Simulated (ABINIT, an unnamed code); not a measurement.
**HgS (Cinnabar): bands and cutoff in G0W0 with ABINIT**

Aim: raise bands and screening cutoff together for HgS (Cinnabar) and follow gap and time.

Calculated with ABINIT 10.8.3; PBE and many-body steps on it, plane waves.

**1. Set-up**

It takes space group P3_221 (No. 154, trigonal). The conventional cell has a = 4.145 Å, b = 4.145 Å, c = 9.496 Å, α = 90.00°, β = 90.00°, γ = 120.00°. Hg has 2 S at 2.37 Å nearest. S has 2 Hg at 2.37 Å nearest. Farther neighbours and most contacts between anions are not listed.

The cell and positions come from the Crystallography Open Database and are kept as given unless a step says otherwise. Spin-orbit coupling is left out unless a step names it.

**2. Empty states on the mesh, 3×3×2 mesh, 506 bands**

This step: ABINIT 10.8.3; DFT, PBE, plane waves, norm-conserving pseudopotentials.

The sums over transitions need many empty states on a uniform mesh; this step solves for them.

run.abi

```
acell 3*1.0 Angstrom
rprim 
  4.145000000008 -0.000000000002 0.000000000000
  -2.072500000002 3.589675298694 0.000000000000
  0.000000000000 0.000000000000 9.496000000000
ntypat 2
znucl 80 16
natom 6
typat 1 1 1 2 2 2
xred 
  0.719800000000 0.000000000000 0.666666666667
  0.000000000000 0.719800000000 0.333333333333
  0.280200000000 0.280200000000 0.000000000000
  0.488900000000 0.000000000000 0.166666666667
  0.000000000000 0.488900000000 0.833333333333
  0.511100000000 0.511100000000 0.500000000000
pp_dirpath "pseudos"
pseudos "Hg.upf, S.upf"
ecut 29
ngkpt 3 3 2
nshiftk 1
shiftk 0 0 0
kptopt 1
chksymbreak 0
iscf -2
irdden 1
istwfk *1
nband 506
nbdbuf 46
tolwfr 1e-09
nstep 60
prtvol 0
indata_prefix "in"
outdata_prefix "out"
tmpdata_prefix "tmp"
```

Launch:

```sh
> OMP_NUM_THREADS=1 mpirun -n 8 abinit run.abi > log
```

Numbers of over 12 decimals in the logs are rounded to 6 here.

What it wrote:

```text
.Version 10.8.3 of ABINIT. v10.8.2 released Aug 2026.

 Symmetries : space group P3_2 2 1 (#154); Bravais hP (primitive hexag.)
[... echo of the input left out ...]
== DATASET  1 ==================================================================
-   mpi_nproc: 8, omp_nthreads: 1 (-1 if OMP is not activated)
-    --> not optimal distribution: autoparal keyword recommended in input file <--

--- !DatasetInfo
iteration_state: {dtset: 1, }
dimensions: {natom: 6, nkpt: 6, mband: 506, nsppol: 1, nspinor: 1, nspden: 1, mpw: 7195, }
cutoff_energies: {ecut:  29.0, pawecutdg:  -1.0, }
[...]
4.47357    4.47357    4.49967    4.50285    4.50949    4.50953    4.51933    4.53512
   4.55020    4.55068    4.55802    4.55878    4.57137    4.57281    4.57646    4.58954
   4.60453    4.60634
 prteigrs : prtvol=0 or 1, do not print more k-points.

== END DATASET(S) ==============================================================
================================================================================

 -outvars: echo values of variables after computation  --------
            nband         506
             nkpt           6
          spgroup         154
 [... the other variables as echoed above ...]

 Calculation completed.
```

The job ended after 4.6 min (8 MPI ranks of Arm Neoverse V2, shared host; peak memory 0.97 GiB; 36 min of CPU time).

This step gave:

| Property | Result |
| --- | --- |
| gap | 1.441 eV |
| k of the valence top | 0, 0, 0 |
| k of the conduction bottom | 0, 0, 0 |
| least direct gap | 1.441 eV |
| k points computed | 6 |
| lowest point of the top converged band, above the valence top | 110.6524 eV |

On this mesh the gap is 1.441 eV.

The density comes from a self-consistent run that is not shown.

**3. Screening, 3×3×2 mesh, 91 bands, screening to 76.2 eV**

The RPA dielectric matrix is built and inverted for each q.

This step: RPA screening on PBE, plane waves, norm-conserving pseudopotentials.

run.abi: that of step 2 with these lines changed.

```diff
@@ -24,10 +24,11 @@
 chksymbreak 0
-iscf -2
-irdden 1
 istwfk *1
-nband 506
-nbdbuf 46
-tolwfr 1e-09
-nstep 60
-prtvol 0
+occopt 1
+irdwfk 1
+optdriver 3
+nband 91
+ecuteps 2.8
+inclvkb 2
+awtr 1
+symchi 1
 indata_prefix "in"
```

What it wrote:

```text
.Version 10.8.3 of ABINIT. v10.8.2 released Aug 2026.

 Symmetries : space group P3_2 2 1 (#154); Bravais hP (primitive hexag.)
[... echo of the input left out ...]
== DATASET  1 ==================================================================
-   mpi_nproc: 8, omp_nthreads: 1 (-1 if OMP is not activated)

--- !DatasetInfo
iteration_state: {dtset: 1, }
dimensions: {natom: 6, nkpt: 6, mband: 91, nsppol: 1, nspinor: 1, nspden: 1, mpw: 7195, }
cutoff_energies: {ecut:  29.0, pawecutdg:  -1.0, }
electrons: {nelect:   7.80000000E+01, charge:   0.00000000E+00, occopt:   1.00000000E+00, tsmear:   1.00000000E-02, }

 SCREENING: Calculation of the susceptibility and dielectric matrices

 Based on a program developped by R.W. Godby, V. Olevano, G. Onida, and L. Reining.
 Incorporated in ABINIT by V. Olevano, G.-M. Rignanese, and M. Torrent.
.Using double precision arithmetic ; gwpc =  8

[... cell and pseudopotentials left out ...]
--------------------------------------------------------------------------------

 ==== K-mesh for the wavefunctions ====
 Number of points in the irreducible wedge :     6
[... list of points left out ...]
 Together with  6 symmetry operations and time-reversal symmetry
 yields    18 points in the full Brillouin Zone.

 ==== Q-mesh for the screening function ====
 Number of points in the irreducible wedge :     6
[... list of points left out ...]
 Together with  6 symmetry operations and time-reversal symmetry
 yields    18 points in the full Brillouin Zone.

 setmesh: FFT mesh size selected  =    24x   24x   60
          total number of points  =        34560

 vcoul_init : cutoff-mode = AUXILIARY_FUNCTION
 q-points for optical limit:   1
     1)      0.000010    0.000020    0.000030

- screening: taking advantage of time-reversal symmetry
- Maximum band index for partially occupied states nbvw = 39
- Remaining bands to be divided among processors   nbcw = 52
- Number of bands treated by each node ~6

 Number of electrons calculated from density =   78.0000; Expected =   78.0000
 average of density, n =  0.081805
 r_s =    1.4290
 omega_plasma =   27.5895 [eV]

 calculating chi0 at frequencies [eV] :
  1    0.000000E+00    0.000000E+00
  2    0.000000E+00    2.758954E+01

--------------------------------------------------------------------------------
  q-point number  1        q = ( 0.000000, 0.000000, 0.000000) [r.l.u.]
--------------------------------------------------------------------------------
[... chi0 elements left out ...]
 For q-point:  0.000010 0.000020 0.000030
  dielectric constant =   8.4960
  dielectric constant without local fields =   9.7564

  Average fulfillment of the sum rule on Im[epsilon] for q-point    1 :     36.76  [%]
[... wings left out ...]
  q-point number  2        q = ( 0.333333, 0.000000, 0.000000) [r.l.u.]
--------------------------------------------------------------------------------
[... chi0 elements left out ...]
  Average fulfillment of the sum rule on Im[epsilon] for q-point    2 :     38.08  [%]

 [... 4 further q-points ...]
```

Elapsed: 24 s, on 8 MPI ranks; peak memory 2.4 GiB.

Numbers from this step:

* ε∞ with local fields, on this mesh, along the program's q direction: 8.496
* the same without local fields: 9.756
* plasma frequency: 27.59 eV
* plane waves in the screening matrix: 199

Local fields lower ε∞ by 13 %. On a Γ-centred mesh this coarse the value itself is usually too large, while a short band sum pulls it down.

**4. 91 bands, 76.2 eV**

The self-energy is evaluated for the states that the input lists, and the levels follow from it, in one-shot runs by the linearised quasiparticle equation.

This step: G0W0 on PBE, plane waves, norm-conserving pseudopotentials.

run.abi: that of step 3 with these lines changed.

```diff
@@ -27,8 +27,15 @@
 irdwfk 1
-optdriver 3
+optdriver 4
 nband 91
+gwcalctyp 0
+ecutsigx 29
+symsigma 1
+nkptgw 1
+kptgw 
+  0.0000000000 0.0000000000 0.0000000000
+bdgw 
+  38 42
 ecuteps 2.8
-inclvkb 2
-awtr 1
-symchi 1
+irdscr 1
+ppmodel 1
 indata_prefix "in"
```

What it wrote:

```text
.Version 10.8.3 of ABINIT. v10.8.2 released Aug 2026.

 Symmetries : space group P3_2 2 1 (#154); Bravais hP (primitive hexag.)
[... echo of the input left out ...]
== DATASET  1 ==================================================================
-   mpi_nproc: 8, omp_nthreads: 1 (-1 if OMP is not activated)

--- !DatasetInfo
iteration_state: {dtset: 1, }
dimensions: {natom: 6, nkpt: 6, mband: 91, nsppol: 1, nspinor: 1, nspden: 1, mpw: 7195, }
cutoff_energies: {ecut:  29.0, pawecutdg:  -1.0, }
electrons: {nelect:   7.80000000E+01, charge:   0.00000000E+00, occopt:   1.00000000E+00, tsmear:   1.00000000E-02, }

 SIGMA: Calculation of the GW corrections

 Based on a program developped by R.W. Godby, V. Olevano, G. Onida, and L. Reining.
 Incorporated in ABINIT by V. Olevano, G.-M. Rignanese, and M. Torrent.
.Using double precision arithmetic ; gwpc =  8

[... cell and pseudopotentials left out ...]
--------------------------------------------------------------------------------

 ==== K-mesh for the wavefunctions ====
 Number of points in the irreducible wedge :     6
[... list of points left out ...]
 Together with  6 symmetry operations and time-reversal symmetry
 yields    18 points in the full Brillouin Zone.

 ==== Q-mesh for screening function ====
 Number of points in the irreducible wedge :     6
[... list of points left out ...]
 Together with  6 symmetry operations and time-reversal symmetry
 yields    18 points in the full Brillouin Zone.

 vcoul_init : cutoff-mode = AUXILIARY_FUNCTION
 q-points for optical limit:   1
     1)      0.000010    0.000020    0.000030
 setmesh: FFT mesh size selected  =    36x   36x   90
          total number of points  =       116640

 Number of electrons calculated from density =   78.0000; Expected =   78.0000
 average of density, n =  0.081805
 r_s =    1.4290
 omega_plasma =   27.5895 [eV]

 === KS Band Gaps ===
  >>>> For spin  1
   Minimum direct gap =   1.4408 [eV], located at k-point      :   0.0000  0.0000  0.0000
   Fundamental gap    =   1.4408 [eV], Top of valence bands at :   0.0000  0.0000  0.0000
                                       Bottom of conduction at :   0.0000  0.0000  0.0000
 SIGMA fundamental parameters:
 PLASMON POLE MODEL  1
 number of plane-waves for SigmaX                 7195
 number of plane-waves for SigmaC and W            199
 number of plane-waves for wavefunctions          7195
 number of bands                                    91
 number of independent spin polarizations            1
 number of spinorial components                      1
 number of k-points in IBZ                           6
 number of q-points in IBZ                           6
 number of symmetry operations                       6
 number of k-points in BZ                           18
 number of q-points in BZ                           18
 number of frequencies for dSigma/dE                 9
 frequency step for dSigma/dE [eV]                0.25
 number of omega for Sigma on real axis              0
 max omega for Sigma on real axis  [eV]           0.00
 zcut for avoiding poles [eV]                     0.10

 EPSILON^-1 parameters (SCR file):
 dimension of the eps^-1 matrix on file            199
 dimension of the eps^-1 matrix used               199
 number of plane-waves for wavefunctions          7195
 number of bands                                    91
 number of q-points in IBZ                           6
 number of frequencies                               2
 number of real frequencies                          1
 number of imag frequencies                          1

 matrix elements of self-energy operator (all in [eV])

 Perturbative Calculation

--- !SelfEnergy_ee
iteration_state: {dtset: 1, }
kpoint     : [   0.000,    0.000,    0.000, ]
spin       : 1
KS_gap     :    1.441
QP_gap     :    2.300
Delta_QP_KS:    0.860
data: !SigmaeeData |
     Band     E0 <VxcDFT>   SigX SigC(E0)      Z dSigC/dE  Sig(E)    E-E0       E
       38   5.528 -14.925 -17.528   2.889   0.788  -0.269 -14.700   0.226   5.754
       39   5.528 -14.925 -17.528   2.889   0.788  -0.269 -14.700   0.226   5.754
       40   6.969 -14.971 -11.802  -1.827   0.808  -0.237 -13.886   1.085   8.054
       41   8.914 -11.785  -7.668  -2.876   0.819  -0.221 -10.768   1.017   9.931
       42   8.914 -11.785  -7.668  -2.876   0.819  -0.221 -10.768   1.017   9.931

== END DATASET(S) ==============================================================
================================================================================

 -outvars: echo values of variables after computation  --------
           etotal      0.0000000000E+00
            nband          91
             nkpt           6
          spgroup         154
 [... the other variables as echoed above ...]

 Calculation completed.
```

Elapsed: 3.8 s, on 8 MPI ranks; peak memory 1.4 GiB.

Numbers from this step:

```
G0W0 gap on the points computed              : 2.300 eV
starting gap on the mesh                     : 1.441 eV
k of the valence top                         : 0, 0, 0
k of the conduction bottom                   : 0, 0, 0
Z at the valence top                         : 0.788
Z at the conduction bottom                   : 0.808
least direct G0W0 gap on the computed points : 2.300 eV
```

The gap on the mesh goes from 1.44 eV to 2.30 eV, a correction of +0.86 eV.

**5. Screening, 3×3×2 mesh, 211 bands, screening to 141.5 eV**

This step: RPA screening on PBE, plane waves, norm-conserving pseudopotentials.

run.abi: that of step 4 with these lines changed.

```diff
@@ -27,15 +27,8 @@
 irdwfk 1
-optdriver 4
-nband 91
-gwcalctyp 0
-ecutsigx 29
-symsigma 1
-nkptgw 1
-kptgw 
-  0.0000000000 0.0000000000 0.0000000000
-bdgw 
-  38 42
-ecuteps 2.8
-irdscr 1
-ppmodel 1
+optdriver 3
+nband 211
+ecuteps 5.2
+inclvkb 2
+awtr 1
+symchi 1
 indata_prefix "in"
```

What it wrote:

```text
.Version 10.8.3 of ABINIT. v10.8.2 released Aug 2026.

 Symmetries : space group P3_2 2 1 (#154); Bravais hP (primitive hexag.)
[... echo of the input left out ...]
== DATASET  1 ==================================================================
-   mpi_nproc: 8, omp_nthreads: 1 (-1 if OMP is not activated)

--- !DatasetInfo
iteration_state: {dtset: 1, }
dimensions: {natom: 6, nkpt: 6, mband: 211, nsppol: 1, nspinor: 1, nspden: 1, mpw: 7195, }
cutoff_energies: {ecut:  29.0, pawecutdg:  -1.0, }
electrons: {nelect:   7.80000000E+01, charge:   0.00000000E+00, occopt:   1.00000000E+00, tsmear:   1.00000000E-02, }

 SCREENING: Calculation of the susceptibility and dielectric matrices

 Based on a program developped by R.W. Godby, V. Olevano, G. Onida, and L. Reining.
 Incorporated in ABINIT by V. Olevano, G.-M. Rignanese, and M. Torrent.
.Using double precision arithmetic ; gwpc =  8

[... cell and pseudopotentials left out ...]
--------------------------------------------------------------------------------

 ==== K-mesh for the wavefunctions ====
 Number of points in the irreducible wedge :     6
[... list of points left out ...]
 Together with  6 symmetry operations and time-reversal symmetry
 yields    18 points in the full Brillouin Zone.

 ==== Q-mesh for the screening function ====
 Number of points in the irreducible wedge :     6
[... list of points left out ...]
 Together with  6 symmetry operations and time-reversal symmetry
 yields    18 points in the full Brillouin Zone.

 setmesh: FFT mesh size selected  =    27x   27x   72
          total number of points  =        52488

 vcoul_init : cutoff-mode = AUXILIARY_FUNCTION
 q-points for optical limit:   1
     1)      0.000010    0.000020    0.000030

- screening: taking advantage of time-reversal symmetry
- Maximum band index for partially occupied states nbvw = 39
- Remaining bands to be divided among processors   nbcw = 172
- Number of bands treated by each node ~21

 Number of electrons calculated from density =   78.0000; Expected =   78.0000
 average of density, n =  0.081805
 r_s =    1.4290
 omega_plasma =   27.5895 [eV]

 calculating chi0 at frequencies [eV] :
  1    0.000000E+00    0.000000E+00
  2    0.000000E+00    2.758954E+01

--------------------------------------------------------------------------------
  q-point number  1        q = ( 0.000000, 0.000000, 0.000000) [r.l.u.]
--------------------------------------------------------------------------------
[... chi0 elements left out ...]
 For q-point:  0.000010 0.000020 0.000030
  dielectric constant =   8.5200
  dielectric constant without local fields =   9.9005

  Average fulfillment of the sum rule on Im[epsilon] for q-point    1 :     70.12  [%]
[... wings left out ...]
  q-point number  2        q = ( 0.333333, 0.000000, 0.000000) [r.l.u.]
--------------------------------------------------------------------------------
[... chi0 elements left out ...]
  Average fulfillment of the sum rule on Im[epsilon] for q-point    2 :     71.57  [%]

 [... 4 further q-points ...]
```

Elapsed: 1.8 min, on 8 MPI ranks; peak memory 3.9 GiB.

This step gave:

```
ε∞ with local fields, on this mesh, along the program's q direction : 8.52
the same without local fields                                       : 9.900
plasma frequency                                                    : 27.59 eV
plane waves in the screening matrix                                 : 493
```

(Continued in part 2 of 2.)

[Paths, hosts, dates, memory and timing lines, banners, echoed tables and standing remarks are left out of the program output.]

[Logs are printed without paths, hosts, clocks, repeated set-up lines and the standing remarks that a program may print on its own settings, such as how far it seeks lower states.]

[Runs of the session that timed out or met a known fault of the program may be left out.]

[Hosts, paths, dates, database ids (printed as entryN), source tags and the programs' standing remarks are cut or masked in the printed files.]

[G0W0 gaps are taken among the corrected bands and points alone; a level outside them can change the order at an edge.]

[Where the unnamed code stands beside ABINIT at settings called matched, ABINIT's density can come from a denser mesh and the files from another edition; pairs whose starting gaps differed by over 0.03 eV were left out, so agreement reads better than it is.]
